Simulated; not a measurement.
# V_B in BP (F-43m), charge −3, part 2 of 2

One charge state (−3) of a vacancy in BP (F-43m), run in a cell of 54 host atoms with 1 B taken out.

Plane-wave PAW DFT, r2SCAN; relaxation and single points of a defect supercell at fixed charge in a uniform background.

So far: Set-up; Geometry, r2SCAN.

## Step 3: Levels and charges at this geometry

Level of this step: plane-wave PAW DFT, r2SCAN; single point of a charged defect supercell on the structure relaxed with r2SCAN; PAW set soft_1.

This run also reports how far each state near the gap is spread, and the spin density at the nuclei.

The input, qm3_M2.point/input.yaml:

```yaml
crystal:
  checkpoint: "../qm3_M2.relax.run"
  host: checkpoint
total_charge: -3
basis:
  ecutwfc: 500
  xc_grid: 2
hamiltonian:
  xc: r2scan
  pseudopotentials: { kind: paw, paw: { folder: soft_1 } }
kpoints:
  mp_grid: { grid: [2, 2, 2], shift: [0.5, 0.5, 0.5] }
magnetization:
  spin_polarized: true
  initial_magnetization: 2
  spin_locking: { lock_magnetization: hard }
scf:
  occupations: { method: fixed }
  max_iter: 80
output:
  forces: true
  eigenvalues: true
  charged_corrections:
    epsilon: 9.31
    static_epsilon: 9.42
    defect_position: [0.666667, 0.333333, 0.666667]
  eigenstates: { localisation: true }
  populations: true
  efg: {}
checkpoint:
  read: "../qm3_M2.relax.run"
  write: "../qm3_M2.point.run"
  compress: false
  write_wavefunctions: false
  write_every: 100000
```

The run is started by

```console
$ dft run input.yaml --threads 4 --pin off --max-ram 7536MiB --backend cpu --events-out ev --progress --plain --runs-dir out
```

Numbers of over 12 decimals in the logs are rounded to 6 here.

The log of the run:

```text
[...]
crystal.checkpoint: the structure is that of <dir>, a `relax` run, at its step 15: its result, under r2scan at a charge of -3 e; 53 atoms read, 0 with a starting moment; crystal.structure_sha256 for this input is
[...]
Crystal: 53 atoms, lattice volume = 602.196 Å³
Basis set: ecut = 500 eV, 15353 PW (Γ), exchange–correlation on 144×144×144 points (8 copies of the dense FFT grid, shifted against one another)
Bands: 162, of which v1, the nominal top of the filled ones, is band 108 counted from 1 (107 counted from 0)
Symmetry: 1 space group operations
[...]
k-points: 4 of 8 (time reversal used)
[...]
Stability of the state it starts from, as read at its close in the collinear treatment: not read, because the mixer in use, unlike msr1, does not test its closes by its own steps (another_mixer); its run was given moments
Starting moments: Σ|m| = 2 μB on 53 of 53 sites; this step starts from the density that it was given
[...]
SCF iter   1: F=—  HF=-24557.311752 eV  |F-HF|=—  |Δ(HF+E_count)|=         —  Δρ=5.36e-7 (↑5.34e-7 ↓5.36e-7)  dr2=4.79e-9  dr2_τ=1.99e-11  dr2_m=9.08e-12  M=2.000 μB ∫|m|=2.019 μB  β_m=1.20  ethr=7.06e-12  ⟨swp⟩=3.5  Hψ=3062  notcnv=0
[...]
SCF iter   2: F=-24557.311752 eV  HF=-24557.311752 eV  |F-HF|=1.81e-9  |Δ(HF+E_count)|=   1.26e-9  Δρ=4.11e-7 (↑4.08e-7 ↓4.11e-7)  dr2=2.79e-9  dr2_τ=1.17e-11  dr2_m=1.47e-12  M=2.000 μB ∫|m|=2.019 μB  ethr=2.22e-12  ⟨swp⟩=2.0  Hψ=2020  notcnv=0
SCF 1 converged in 2 iterations: F = -24557.311752 eV  dr2 = 2.79e-9
[...]
this state was not tested for a lower state beside it, because the mixer in use, unlike msr1, does not test its closes by its own steps (another_mixer; see scf.mixing.algorithm and scf.lower_state_search)
SCF converged after 2 iterations
Magnetization: 2.0000 μB (109.0000 up, 107.0000 down)
Absolute magnetization: 2.0206 μB (∫|ρ↑−ρ↓|, with the PAW one-centre terms)
[...]
Per-site moments (μB) at R_I (Å): [(0.00643058, 0.798500), (0.017677, 0.797291), (0.00639, 0.797627), [... 50 left out ...]
Free energy (F): -24557.311752 eV
[...]
Internal energy: -24557.311752 eV  (E = F + TS)
E sigma→0 (E₀):  -24557.311752 eV
Fermi energy:    11.049324 (↑ 11.386271, ↓ 10.712378) eV
[...]
--- Forces (eV/Å), atoms counted from 1 ---
  atom   1  B     -0.00275319    -0.00240062     0.00605289
  atom   2  P      0.00149781     0.01454461    -0.00486743
  [... 2 atoms left out ...]
  atom   5  B     -0.00166038    -0.00042422     0.01318525
  [... 3 atoms left out ...]
  atom   9  B     -0.00141721     0.00127781    -0.00163539
  [... 12 atoms left out ...]
  atom  22  P     -0.00964385     0.00217513     0.00751049
  [... 1 atom left out ...]
  atom  24  P      0.00618446    -0.00338393     0.00680064
  atom  25  B     -0.00256419    -0.00360561     0.00411946
  [... 2 atoms left out ...]
  atom  28  P      0.01935024    -0.00025657    -0.01896581
  [... 6 atoms left out ...]
  atom  35  B      0.00057689    -0.00394614     0.01380439
  [... 4 atoms left out ...]
  atom  40  P     -0.00716093     0.01111502    -0.01511679
  [... 2 atoms left out ...]
  atom  43  B     -0.00115252    -0.00271986     0.00137121
  [... 6 atoms left out ...]
  atom  50  B     -0.00752113     0.00096927     0.00500066
  [... 3 atoms left out ...]
  max |Σ_I F_I| component: 2.73e-3 eV/Å
--- PAW observables at the nuclei: V_zz in 10²¹ V/m², potentials from the cell's mean, atoms counted from 1 ---
  [... 8 lines on atoms farther from the defect left out ...]
  atom   5  B  V_zz =    -0.228225   η = 0.6516   by run symmetry: allowed
            electrostatic potential = -326.512419 V   contact ρ = 485.259567 e/Å³   contact ρ_s (e/Å³): all electrons +0.140595, valence +0.151859
  [... 6 lines on atoms farther from the defect left out ...]
  atom   9  B  V_zz =    -0.271770   η = 0.0929   by run symmetry: allowed
[...]
atom  22  P  V_zz =    -7.944848   η = 0.0164   by run symmetry: allowed
[...]
atom  24  P  V_zz =    -5.119754   η = 0.0530   by run symmetry: allowed
[...]
atom  25  B  V_zz =    -0.258659   η = 0.2473   by run symmetry: allowed
[...]
atom  28  P  V_zz =    -3.329006   η = 0.2850   by run symmetry: allowed
[...]
atom  35  B  V_zz =    -0.228674   η = 0.6420   by run symmetry: allowed
[...]
atom  40  P  V_zz =    -3.295930   η = 0.2752   by run symmetry: allowed
[...]
atom  43  B  V_zz =    -0.306817   η = 0.6146   by run symmetry: allowed
[...]
atom  50  B  V_zz =    -0.277077   η = 0.1126   by run symmetry: allowed
[...]
--- Charged-cell corrections in eV (Makov–Payne, q = -3.000 e, ε = 9.310 of the electrons, 9.420 with the ions) ---
[...]
E_corr1          = +2.380537  (monopole, q²α_M/2εL)
  F Makov-Payne    = n/a  (the rows are of the electrons' constant alone; dft place-levels tells what screens the charge)
[...]
--- Band table (eV; the first three rows and the last of 8) ---
[...]
[... further k-points left out ...]
--- Löwdin populations: 53 sites ---
  site symbol       q [e]    m [muB]
     0      B      3.7066     0.0187
     1      P      4.2996     0.0377
  [... 2 atoms left out ...]
     4      B      3.6904     0.0418
  [... 3 atoms left out ...]
     8      B      3.7007     0.0248
  [... 12 atoms left out ...]
    21      P      4.7433     0.0126
  [... 1 atom left out ...]
    23      P      4.6626     0.1790
    24      B      3.6977     0.0337
  [... 2 atoms left out ...]
    27      P      4.6168     0.2624
  [... 6 atoms left out ...]
    34      B      3.6908     0.0427
  [... 4 atoms left out ...]
    39      P      4.6162     0.2626
  [... 2 atoms left out ...]
    42      B      3.7119     0.0179
  [... 6 atoms left out ...]
    49      B      3.7010     0.0246
  [... 3 atoms left out ...]
  spilling = 0.009725 (of n_electrons = 216.000000)
```

Elapsed: 55 s, on 4 threads of Arm Neoverse V1, shared host; peak memory 2.8 GiB.

From eigenstates.tsv, first k-point; energies on the run's zero. The participation number counts the atoms that a state is spread over, of 53; bands count from 0.

```
spin  band  energy (eV)  occupation  participation  largest share on  share
down   101        8.380        1.00           40.5               P22   0.05
down   102        8.418        1.00           46.6               P47   0.03
down   103        9.088        1.00           44.3               P24   0.04
down   104        9.098        1.00           44.7               P28   0.03
down   105       10.047        1.00            7.0               P22   0.34
down   106       10.712        1.00            8.6               P24   0.30
down   107       10.852        0.00            9.3               P40   0.22
down   108       11.482        0.00           51.4               P24   0.03
down   109       11.508        0.00           50.6               P40   0.03
down   110       11.529        0.00           49.8               P14   0.03
down   111       11.811        0.00           47.5               B15   0.03
  up   103        9.011        1.00           41.8               P40   0.05
  up   104        9.018        1.00           42.0               P24   0.06
  up   105        9.939        1.00            6.9               P22   0.35
  up   106       10.369        1.00            9.8               P28   0.23
  up   107       10.391        1.00            8.9               P24   0.29
  up   108       11.386        1.00           51.4               P18   0.03
  up   109       11.421        0.00           51.2               P49   0.03
  up   110       11.461        0.00           49.8               P14   0.03
  up   111       11.732        0.00           47.4               P18   0.03
  up   112       11.752        0.00           47.0               P49   0.03
  up   113       11.851        0.00           43.8               P14   0.04
```

Under r2SCAN at the first k-point of a 2×2×2 shifted mesh, the highest filled state is spin up, spread over 51 of 53 atoms, and the lowest empty one, 0.53 eV below it, is spin down, spread over 9 of 53 atoms.

Valence electrons by atom (Löwdin), nearest atoms first, with the excess over far atoms of the same element, which can also hold differences between inequivalent host sites (the log counts sites from 0):

```
atom  distance from the centre (Å)  electrons  excess
 P40                          1.84      4.616   0.315
 P28                          1.84      4.617   0.316
 P22                          1.85      4.743   0.442
 P24                          1.85      4.663   0.362
  B5                          3.12      3.690  -0.018
 B35                          3.12      3.691  -0.018
  B9                          3.14      3.701  -0.008
 B50                          3.14      3.701  -0.008
```

The largest moments in the atoms' spheres: P28 0.09, P40 0.09, P24 0.06, B35 0.03, B5 0.03, P16 0.02 μB.

Contact couplings A = (2/3) μ0 ge μB gN μN ρs / (2S h), for each element's most abundant magnetic isotope:

```
atom  isotope  distance from the centre (Å)  contact spin density (e/Å³)  A (MHz)
 P40      31P                          1.84                         1.95    262.2
 P28      31P                          1.84                         1.94    260.5
 P24      31P                          1.85                         1.15    154.9
 P20      31P                          4.86                        0.354     47.5
 P16      31P                          4.86                        0.274     36.8
 P18      31P                          5.80                        0.265     35.6
 P34      31P                          4.86                        0.257     34.5
  P4      31P                          4.86                        0.220     29.6
 P46      31P                          3.70                        0.192     25.7
  P2      31P                          4.86                        0.188     25.2
```

From the caveats of place-levels on the r2SCAN run of this state at a 2×2×2 shifted mesh, each cut to its opening words:

- charge −3 (2 μB): it parts from the run at its places by a charge that spreads by about 1.8 Å along one vector (1.3 Å or more is wide), by its potential at epsilon 9.31, taken [...]
- charge −3 (2 μB): its alignment with the host at atomic sites is doubtful: the mean over the far sites moves by +0.1222 eV from their farther parts to their nearer, more than [...]
- charge −3 (2 μB): its moments are held at its close (magnetization.spin_locking), by a field of 0.394 eV a Bohr magneton, and its energy and levels are of the state that this [...]
- charge −3 (2 μB): filled levels lie above empty ones at the fixed electron count
- charge −3 (2 μB): flagged: stability check not made

## Step 4: Summary of results

| Item | Value |
| --- | --- |
| charge | −3 |
| total moment | 2.00 μB, locked in the input |
| energy over the lowest state of this charge, uncorrected | 0.74 eV |
| energy gained in the first finished relaxation of this state as set up | 1.64 eV, from the randomly displaced start |
| largest displacement from the ideal sites | 0.10 Å |
| atoms nearest to the centre | P 1.84, P 1.84, P 1.85, P 1.85, B 3.12, B 3.12, B 3.14, B 3.14, B 3.14, B 3.15, B 3.15, B 3.15, B 3.15, B 3.15 Å |
| highest filled state at the first k-point | spin up, spread over 51 of 53 atoms |
| lowest empty state at the first k-point | 0.53 eV below it, spin down, spread over 9 of 53 atoms |

At charge −3 the cell relaxes by 1.64 eV from its start (a figure that depends in part on that start) in its first finished relaxation; after the last one (r2SCAN) atoms stand up to 0.10 Å from the ideal sites; at the first k-point the highest filled state is spread over 51 of 53 atoms and the lowest empty one lies 0.53 eV below it. place-levels (r2SCAN) holds charge −3 at 0 μB (lowest) and 2 μB (0.63 eV over the lowest), and puts (−2/−3) at 1.35 eV (with band filling) (no change of the lowest state) above the valence top, with a gap of 1.34 eV. Another run of this charge, with another spin or start, lies 0.74 eV lower under r2SCAN at a 2×2×2 shifted mesh, so this is not the ground state. The energy fell by 1.640 eV from the randomly displaced start; against the sites as typed, P40 ends farthest off, by 0.10 Å, once the mean shift is taken out. Under r2SCAN the spin or a carrier reads as spread out; as far as it is, those hyperfine couplings shrink as the cell grows and aren't those of a centre alone. What this leaves open: r2SCAN makes the gap too small and tends to spread out bound carriers.

[Logs are printed without paths, hosts, clocks, repeated set-up lines and the standing remarks that a program may print on its own settings, such as how far it seeks lower states.]

[Hosts, paths, dates, database ids (printed as entryN), source tags and the programs' standing remarks are cut or masked in the printed files.]

[A defect's name tells the site on which it was built; relaxed atoms can leave that site.]

[For some hosts the program warned that the k-mesh of the response run may be too coarse for force constants and the static dielectric constant; such warnings are not shown here.]
